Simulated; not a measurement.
# Mg2Ge (Fm-3m): energy less the reference against strain, fitted and tested on a withheld row

The database entry behind the starting cell differs from later determinations by our own check (0.1 to 0.3 % short, probably kX units), so it need not match the best structure at ambient conditions.

System: Mg2Ge (Fm-3m), 2 Mg and 1 Ge in the cell. From the study “Mg2Ge (Fm-3m) under uniaxial strain along [110]”.

Method: DFT PBEsol, scalar-relativistic, plane waves, PAW; PAW set soft_1. Settings shared by all rows: cutoff 420 eV, Gaussian occupations, smearing width 0.01 eV. The PAW files were made for PBE; the program adapts parts of them to the functional of the run, but their partial waves stay those of PBE, an approximation that was not tested in this session. Only the zone centre was solved, so an instability at another wavevector cannot show here.

Stress is positive in compression; energies are extrapolated to zero smearing, and E0 is that at rest; the edges not held and the atoms are relaxed in each cell; all runs use 12×12×12 k points and Gaussian smearing of 0.01 eV.

Computed values, one withheld:

```csv
strain (%),energy less the reference (meV/atom)
-4,11.72
-3,6.52
-2,2.88
-1,0.71
0,0.00
1,0.68
2,2.66
3,5.86
4,?
```

Q: Choose a law, fit it, and give the withheld energy less the reference (strain = 4 %).

**Law.** Counted from rest, the energy starts with the square of the strain, and a cubic term holds the first anharmonic part. In symbols, E = c2 x² + c3 x³, x in %, with energy less the reference in meV/atom.

**Fit.** Least squares on 7 rows gives c2 = 0.68715 and c3 = -0.011621.

```csv
strain (%),computed,fit,computed − fit
-4,11.72,11.738,-0.018
-3,6.52,6.498,0.022
-2,2.88,2.842,0.038
-1,0.71,0.699,0.011
1,0.68,0.676,0.004
2,2.66,2.656,0.004
3,5.86,5.871,-0.011
```

The cubic term is negative, so stretching costs less than compression of the same size.

**Prediction.** At strain = 4 % the law predicts 10.251 meV/atom. The computed value is 10.14 meV/atom, 0.111 below the prediction. The row lies beyond the fitted rows, so this is an extrapolation. The miss is 5.8 times the rms residual of the fit, 0.019.

Measured cost of this study's runs, whether or not they are used above (PBEsol, Mg2Ge, 3 atoms, cutoff 420 eV), all on 4 threads of Arm Neoverse V1, shared host:

| run | k-mesh | runs | wall time |
| --- | --- | --- | --- |
| cell relaxation | 10×10×10 | 1 | 4 s |
| cell relaxation | 12×12×12 | 9 | 3.5 to 26 s each |
| DFPT phonons | 12×12×12 | 9 | 16 to 77 s each |

[Logs are printed without paths, hosts, clocks, repeated set-up lines and the standing remarks that a program may print on its own settings, such as how far it seeks lower states.]

[Hosts, paths, dates, database ids (printed as entryN), source tags and the programs' standing remarks are cut or masked in the printed files.]
